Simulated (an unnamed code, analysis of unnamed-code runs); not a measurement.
# Formation energy and levels of the substitutional impurity Te_Si in Si (Fd-3m)

Charge states of Te_Si in Si (Fd-3m), set against the band edges. Model: a cell of 64 host atoms with 1 Si taken out and 1 Te put in.

Calculated with the unnamed code; place-levels on PBE runs: charge-transition levels and formation energies with image-charge correction and potential alignment at the atomic sites.

Experimental background.

“Enhanced near-infrared absorber: two-step fabricated structured black silicon and its device application” (2018, pmc:6179974) reports for Si, diamond cubic, by absorptance spectroscopy with Tauc analysis (unstructured n-type silicon wafer, reference for black silicon, 300 K): band gap (indirect optical gap from Tauc plot of Kubelka-Munk function) 1.12 eV [Extrapolated Tauc tangent of Kubelka-Munk function at room temperature; phonon-assisted …].

**1. Starting point**

The cell holds 64 atoms: 63 Si and 1 Te. Cell: a = 10.940 Å, b = 10.940 Å, c = 10.940 Å, α = 90.0°, β = 90.0°, γ = 90.0°. It derives from Si (space group Fd-3m). Nearest the centre at fractional (0.500, 0.500, 0.500): Te57 at 0.00 Å, Si16 at 2.37 Å, Si38 at 2.37 Å, Si23 at 2.37 Å, Si61 at 2.37 Å, Si28 at 3.87 Å, Si19 at 3.87 Å, Si12 at 3.87 Å.

As a file:

```xyz
64
Lattice="10.9396 0.0000 0.0000 0.0000 10.9396 0.0000 0.0000 0.0000 10.9396" Properties=species:S:1:pos:R:3 pbc="T T T"
Si    0.0000    0.0000    0.0000
Si    0.0000    2.7349    2.7349
Si    2.7349    0.0000    2.7349
Si    2.7349    2.7349    0.0000
Si    1.3675    1.3675    1.3675
Si    1.3675    4.1024    4.1024
Si    4.1024    1.3675    4.1024
Si    4.1024    4.1024    1.3675
Si    0.0000    0.0000    5.4698
Si    0.0000    2.7349    8.2047
Si    2.7349    0.0000    8.2047
Si    2.7349    2.7349    5.4698
Si    1.3675    1.3675    6.8373
Si    1.3675    4.1024    9.5722
Si    4.1024    1.3675    9.5722
Si    4.1024    4.1024    6.8373
Si    0.0000    5.4698    0.0000
Si    0.0000    8.2047    2.7349
Si    2.7349    5.4698    2.7349
Si    2.7349    8.2047    0.0000
Si    1.3675    6.8373    1.3675
Si    1.3675    9.5722    4.1024
Si    4.1024    6.8373    4.1024
Si    4.1024    9.5722    1.3675
Si    0.0000    5.4698    5.4698
Si    0.0000    8.2047    8.2047
Si    2.7349    5.4698    8.2047
Si    2.7349    8.2047    5.4698
Si    1.3675    6.8373    6.8373
Si    1.3675    9.5722    9.5722
Si    4.1024    6.8373    9.5722
Si    4.1024    9.5722    6.8373
Si    5.4698    0.0000    0.0000
Si    5.4698    2.7349    2.7349
Si    8.2047    0.0000    2.7349
Si    8.2047    2.7349    0.0000
Si    6.8373    1.3675    1.3675
Si    6.8373    4.1024    4.1024
Si    9.5722    1.3675    4.1024
Si    9.5722    4.1024    1.3675
Si    5.4698    0.0000    5.4698
Si    5.4698    2.7349    8.2047
Si    8.2047    0.0000    8.2047
Si    8.2047    2.7349    5.4698
Si    6.8373    1.3675    6.8373
Si    6.8373    4.1024    9.5722
Si    9.5722    1.3675    9.5722
Si    9.5722    4.1024    6.8373
Si    5.4698    5.4698    0.0000
Si    5.4698    8.2047    2.7349
Si    8.2047    5.4698    2.7349
Si    8.2047    8.2047    0.0000
Si    6.8373    6.8373    1.3675
Si    6.8373    9.5722    4.1024
Si    9.5722    6.8373    4.1024
Si    9.5722    9.5722    1.3675
Te    5.4698    5.4698    5.4698
Si    5.4698    8.2047    8.2047
Si    8.2047    5.4698    8.2047
Si    8.2047    8.2047    5.4698
Si    6.8373    6.8373    6.8373
Si    6.8373    9.5722    9.5722
Si    9.5722    6.8373    9.5722
Si    9.5722    9.5722    6.8373
```

Screening for the image-charge correction: ε∞ = 12.98, ε0 = 12.98, from a response run on this crystal (DFPT, PBE) at that run's own cell.

The cell's shortest repeat is 10.9 Å.

**2. The runs of each charge state**

Levels follow from differences of total energies between charge states, each relaxed by itself.

Each atom starts 0.05 Å or so off its site in a random direction: a symmetric start keeps its symmetry, and would miss off-centre moves and Jahn–Teller distortions. Forces are taken at the zone centre alone. The cell holds 1 electron fewer than the neutral one, with a uniform background that keeps it neutral on the whole. The electron count is odd, so at least one spin is unpaired; this run locks the moment at 1 μB.

The sampling was tested on the host first: at the k-points planned (1x1x1 Gamma-centred) its energy lies 0.104 eV an atom from the dense-mesh value, so the final energies take a denser sampling.

One of the inputs; charge, spin and start change from state to state.

qp1_M1.relax_smeared/input.yaml

```yaml
crystal:
  lattice:
    - [5.46982097, 0.0, 0.0]
    - [0.0, 5.46982097, 0.0]
    - [0.0, 0.0, 5.46982097]
  atoms:
    - { symbol: Si, position: [0.0, 0.0, 0.0] }
    - { symbol: Si, position: [0.0, 0.5, 0.5] }
    - { symbol: Si, position: [0.5, 0.0, 0.5] }
    - { symbol: Si, position: [0.5, 0.5, 0.0] }
    - { symbol: Si, position: [0.25, 0.25, 0.25] }
    - { symbol: Si, position: [0.25, 0.75, 0.75] }
    - { symbol: Si, position: [0.75, 0.25, 0.75] }
    - { symbol: Si, position: [0.75, 0.75, 0.25] }
  supercell: [2, 2, 2]
  defects: [{ substitution: { at: 56, symbol: Te } }]
total_charge: 1
basis:
  ecutwfc: 420
  xc_grid: 2
hamiltonian:
  xc: pbe
kpoints:
  mp_grid: { grid: [1, 1, 1] }
magnetization:
  spin_polarized: true
  initial_magnetization: 1
  spin_locking: { lock_magnetization: hard }
scf:
  occupations: { method: fermi_dirac, width: 0.01 }
  max_iter: 80
output:
  forces: true
  charged_corrections: { epsilon: 12.98, static_epsilon: 12.98 }
relax:
  f_tol: 0.01
  max_steps: 80
  random_displacement: { amplitude: 0.05, seed: 2971 }
checkpoint:
  write: "../qp1_M1.relax_smeared.run"
  compress: false
  write_wavefunctions: true
  write_every: 100000
```

Command:

```bash
$ dft run input.yaml --threads 4 --pin off --max-ram 8478MiB --backend cpu --events-out ev --progress --plain --runs-dir out
```

Defect states can disperse in a cell of this size, so the energy is taken again at a 2×2×2 shifted mesh, on the relaxed structure.

The run of this state that the levels use, under PBE:

qp1_M1.point/input.yaml

```yaml
crystal:
  checkpoint: "../qp1_M1.relax_smeared.run"
  host: checkpoint
total_charge: 1
basis:
  ecutwfc: 420
  xc_grid: 2
hamiltonian:
  xc: pbe
kpoints:
  mp_grid: { grid: [2, 2, 2], shift: [0.5, 0.5, 0.5] }
magnetization:
  spin_polarized: true
  initial_magnetization: 1
  spin_locking: { lock_magnetization: hard }
scf:
  occupations: { method: fermi_dirac, width: 0.01 }
  max_iter: 80
output:
  forces: true
  eigenvalues: true
  charged_corrections:
    epsilon: 12.98
    static_epsilon: 12.98
    defect_position: [0.5, 0.5, 0.5]
  eigenstates: { localisation: true }
  populations: true
  efg: {}
checkpoint:
  read: "../qp1_M1.relax_smeared.run"
  write: "../qp1_M1.point.run"
  compress: false
  write_wavefunctions: false
  write_every: 100000
```

Relaxations under PBE at the zone centre alone; times on 4 threads of Arm Neoverse V2, shared host:

| charge | moment (μB) | occupations | outcome | steps | largest displacement against the far atoms (Å) | time |
| --- | --- | --- | --- | --- | --- | --- |
| 0 | 0 | fermi-dirac | converged | 6 | 0.35 | 43 s |
| +1 | 1 | fermi-dirac | converged | 5 | 0.31 | 67 s |
| −1 | 1 | fermi-dirac | converged | 10 | 0.36 | 2.6 min |
| 0 | 2 | fermi-dirac | converged | 6 | 0.32 | 88 s |

Single points under PBE at a 2×2×2 shifted mesh; times on 4 threads of Arm Neoverse V2, shared host:

| charge | moment (μB) | occupations | outcome | time |
| --- | --- | --- | --- | --- |
| 0 | 0 | fermi-dirac | converged | 93 s |
| +1 | 1 | fermi-dirac | converged | 3.2 min |
| −1 | 1 | fermi-dirac | converged | 3.6 min |
| 0 | 2 | fermi-dirac | converged | 3.8 min |

Distances (Å) from Te57 to the nearest atoms after relaxation with PBE:

| charge | moment (μB) | 1. | 2. | 3. | 4. | 5. | 6. |
| --- | --- | --- | --- | --- | --- | --- | --- |
| −1 | 1 | Si 2.70 | Si 2.71 | Si 2.71 | Si 2.73 | Si 3.86 | Si 3.86 |
| 0 | 0 | Si 2.72 | Si 2.72 | Si 2.72 | Si 2.72 | Si 3.92 | Si 3.92 |
| 0 | 2 | Si 2.66 | Si 2.66 | Si 2.66 | Si 2.71 | Si 3.84 | Si 3.84 |
| +1 | 1 | Si 2.68 | Si 2.68 | Si 2.68 | Si 2.68 | Si 3.92 | Si 3.92 |

**3. place-levels, PBE**

A charged cell interacts with its images and the background, and its potential has another zero than the host's. place-levels removes the first by a point-charge model, screened by the static dielectric constant since the ions have relaxed around the charge, and the second by comparing potentials at atoms far from the defect.

The host is a run of the defect-free crystal in the same cutoffs, grids and k-points, so that basis and sampling errors cancel in part in the differences. Its band edges come from a run of the primitive cell that searches the zone for them. Chemical potentials are energies per atom of Si (diamond) and Te (trigonal tellurium), run with the same functional and cutoff.

levels.point.yaml

```yaml
host:
  run: host.point.run
  levels_from: { run: edges.point.run }
states: [q0.point.run, qp1_M1.point.run, qm1_M1.point.run, q0_M2.point.run]
geometry_from:
  q0.point.run: q0.relax_smeared.run
  qp1_M1.point.run: qp1_M1.relax_smeared.run
  qm1_M1.point.run: qm1_M1.relax_smeared.run
  q0_M2.point.run: q0_M2.relax_smeared.run
chemical_potentials:
  Si:
    energy: -635.809351
    dataset: "<sha256 of the dataset>"
  Te:
    energy: -6979.958311
    dataset: <sha256 of the dataset>
epsilon: 12.98
static_epsilon: 12.98
vertical:
  - { from: qp1_M1.point.run, to: qp1_M1.point_neutral.run }
  - { from: qm1_M1.point.run, to: qm1_M1.point_neutral.run }
```

Command:

```bash
$ dft place-levels levels.point.yaml -- --threads 4 --pin off --max-ram 8478MiB
```

Numbers of over 12 decimals in the logs are rounded to 6 here.

What it wrote:

```text
[... repeated set-up lines and file paths are left out, and long positions are rounded to six places ...]
(+1/0) 0.490 eV above the valence edge, 0.118 eV under the conduction edge
(0/-1) 0.651 eV above the valence edge (+0.967 eV without the band-filling correction), in the conduction band
formation energy of charge +1: +1.398 eV with the Fermi level at the valence edge
formation energy of charge 0: +1.889 eV with the Fermi level at the valence edge
formation energy of charge -1: +2.539 eV with the Fermi level at the valence edge
vertical +1 to 0: no energy, since no alignment is typed
  the change from vertical[0].from (qp1_M1.point.run) to vertical[0].to (qp1_M1.point_neutral.run): by its potential at epsilon 12.98 it stands at 0.500 0.500 0.500, with an rms radius of about 5.6 Å (3.2 3.2 3.2 Å across the planes of the cell's vectors); [...]
vertical -1 to 0: no energy, since no alignment is typed
  the change from vertical[1].from (qm1_M1.point.run) to vertical[1].to (qm1_M1.point_neutral.run): by its potential at epsilon 12.98 it stands at 0.520 0.520 0.481, with an rms radius of about 8.0 Å (4.6 4.6 4.6 Å across the planes of the cell's vectors); [...]
  edges by pbe of host.levels_from (edges.point.run), its mesh sampled to repeats of 34.81 Å (the valence edge +0.283 eV and the conduction edge -0.321 eV from those of the host's own run), gap 0.609 eV; the host is sampled to repeats of 30.94 Å
  the defect's cells are sampled to repeats of 30.94 Å, like sampling
  charge +1: -47040.5215 eV with its correction of +0.327 eV, at epsilon 12.98, aligned at sites: +0.1831 eV, mean over 35 atomic sites at or beyond 5.47 Å from the defect at [0.5000, 0.5000, 0.5000], with +0.000000 for the charge's moments and without [...]
  charge 0: +0.000 eV for its dipole among its images, +0.000 omitted
  charge -1: -47027.0525 eV with its correction of -0.109 eV, at epsilon 12.98, aligned at sites: +0.2529 eV, mean over 35 atomic sites at or beyond 5.47 Å from the defect at [0.5000, 0.5000, 0.5000], with +0.000000 for the charge's moments and without [...]
  states[2] (qm1_M1.point.run): levels filled in part (TS 0.007 eV): its energy is of no whole electron's
  charge 0: states[3] (q0_M2.point.run) stands 0.263 eV higher, with a moment of 2.00 μB against 0.00
  states[3] (q0_M2.point.run): levels filled in part (TS 0.007 eV): its energy is of no whole electron's
  of states[1] (qp1_M1.point.run): how wide its charge is, is not read beside other atoms or cores, and a band state would take no correction. [...]
  of states[2] (qm1_M1.point.run): it parts from the run at its places by a charge that spreads by about 4.6 Å along one vector (1.9 Å or more is wide), by its potential at epsilon 12.98, taken for that of held ions (one typed too small widens it), where the [...]
  of states[3] (q0_M2.point.run): its moments are held at its close (magnetization.spin_locking), by a field of 0.145 eV a Bohr magneton, and its energy and levels are of the state that this holds: a run that lets them go can end lower; [...]
  of vertical[0].from (qp1_M1.point.run): it parts from the run at its places by a charge that spreads by about 3.2 Å along one vector (1.9 Å or more is wide), by its potential at epsilon 12.98, taken for that of held ions (one typed too small widens it), [...]
  vertical[1].from (qm1_M1.point.run): levels filled in part (TS 0.007 eV): its energy is of no whole electron's
  of vertical[1].from (qm1_M1.point.run): it parts from the run at its places by a charge that spreads by about 4.6 Å along one vector (1.9 Å or more is wide), by its potential at epsilon 12.98, taken for that of held ions (one typed too small widens it), [...]
```

Elapsed: 0.38 s, on 4 threads of Arm Neoverse V2, shared host.

Levels between the charges placed, in eV above the valence top:

|  | gap (eV) | (+1/0) | (0/−1) |
| --- | --- | --- | --- |
| PBE | 0.61 | 0.49 | 0.65 |

Corrections by state:

| charge | moment (μB) | image terms and alignment (eV) | band filling (eV) | ε used | over the lowest of its charge, as the program ranks them, band filling apart (eV) |
| --- | --- | --- | --- | --- | --- |
| +1 | 1.0 | 0.327 | - | 12.98 | 0.000 |
| 0 | 0.0 | 0.000 | - | - | 0.000 |
| −1 | 1.0 | -0.109 | -0.317 | 12.98 | 0.000 |
| 0 | 2.0 | 0.000 | - | - | 0.263 |

The charged structures listed were also run neutral, and place-levels reads from each pair, by the potential or the spins, how wide the charge is by which they differ; that can be the carrier of either run.

| charge | rms radius (Å) | spread where it is widest against the cell (Å) | wide from (Å) | reading |
| --- | --- | --- | --- | --- |
| +1 | 5.6 | 3.20 | 1.89 | wide |
| −1 | 8.0 | 4.64 | 1.89 | wide |

The neutral runs of these pairs need not share the spin of the lowest neutral state, and very wide values only mean spread over the cell.

From the program's caveats on the states, each cut to its opening words:

- charge +1 (1 μB): how wide its charge is, is not read beside other atoms or cores, and a band state would take no correction
- charge −1 (1 μB): it parts from the run at its places by a charge that spreads by about 4.6 Å along one vector (1.9 Å or more is wide), by its potential at epsilon 12.98, taken [...]
- charge −1 (1 μB): a band-filling correction moves a carrier to the host's band edge, which changes its energy by -0.317 eV
- charge 0 (2 μB): its moments are held at its close (magnetization.spin_locking), by a field of 0.145 eV a Bohr magneton, and its energy and levels are of the state that this [...]

Chemical potentials of the elements' reference phases, run alike. Formation energy by charge state (elemental references; gap 0.61 eV):

| charge | at valence top (eV) | at conduction bottom (eV) | correction included (eV) |
| --- | --- | --- | --- |
| +1 | 1.40 | 2.01 | 0.33 |
| 0 | 1.89 | 1.89 | 0.00 |
| −1 | 2.54 | 1.93 | -0.43 |

(Fermi level (eV), lowest formation energy (eV)): (0.00, 1.40), (0.06, 1.45), (0.11, 1.51), (0.17, 1.56), (0.22, 1.62), (0.28, 1.67), (0.33, 1.73), (0.39, 1.79), (0.44, 1.84), (0.50, 1.89), (0.55, 1.89), (0.61, 1.89)

**4. Summary of results**

```yaml
gap_of_the_host: 0.61 eV (PBE)
level_plus_1_over_0: 0.49 eV above the valence top
level_0_minus_1: 0.65 eV above the valence top, past the conduction bottom (0.97 eV above the valence top without the band-filling term)
lowest_of_the_charges_placed_just_above_the_valence_top_0p02_ev: +1
lowest_of_the_charges_placed_just_below_the_conduction_bottom_0p02_ev: 0
lowest_formation_energy_at_mid_gap_of_the_charges_run_elemental_references: 1.70 eV
standing_of_these_levels: doubtful, see below
```

Of the charges placed (−1, 0 and +1), the lowest changes at 0.49 eV (+1/0) above the valence top, in a gap of 0.61 eV. A neutral run at a charged structure lies 0.03 eV below the neutral state placed. Unless it holds a band carrier, charge 0 isn't at its lowest here, and with that energy the steps would read (+1/0) 0.46 eV and (0/−1) 0.68 eV, which can change which charges are lowest. (+1/0) lies nearer to a band edge than the share of the finite-size correction in it (0.33 eV), and that correction holds for a localised charge alone. (+1/0) lies 0.12 eV from a band edge, less than the doubt on such levels. Charges above +1 were not placed, so these runs say nothing of levels that involve them. States placed: +1 at 1 μB; 0 at 0 μB and 2 μB; −1 at 1 μB. Other spin states or structures, where not listed, weren't placed. The program finds carriers beyond a band edge of the host and adds a band-filling term at charge −1 (-0.32 eV); steps to such a charge show no bound level, and a defect level inside a band would be read the same way. Te is taken at its element; compounds, which aren't counted here, bound the chemical potentials and would shift these formation energies. Limits: PBE makes the gap too small and tends to spread out bound carriers; spin–orbit coupling, which can matter with heavy atoms, is left out; force components of up to 0.19 eV/Å remain in a run at the final settings.

Computed beside measured:

| quantity | measured | PBE |
| --- | --- | --- |
| band gap (least gap of the host) (eV) | 1.12 | 0.61 (-0.51 eV) |

Measured values from pmc:6179974 (2018).

How well it matches: The band gap is off by -0.51 eV: a clear miss. Local and semilocal functionals usually give gaps below the measured ones. An optical gap can lie under the band gap by the exciton's binding. Zero-point and thermal motion shift the measured gap.

[Logs are printed without paths, hosts, clocks, repeated set-up lines and the standing remarks that a program may print on its own settings, such as how far it seeks lower states.]

[Hosts, paths, dates, database ids (printed as entryN), source tags and the programs' standing remarks are cut or masked in the printed files.]

[Where a table of states has a column of steps, it counts the stored structures, which are thinned; the runs took as many ionic steps or more.]

[A defect's name tells the site on which it was built; relaxed atoms can leave that site.]

[For some hosts the program warned that the k-mesh of the response run may be too coarse for force constants and the static dielectric constant; such warnings are not shown here.]
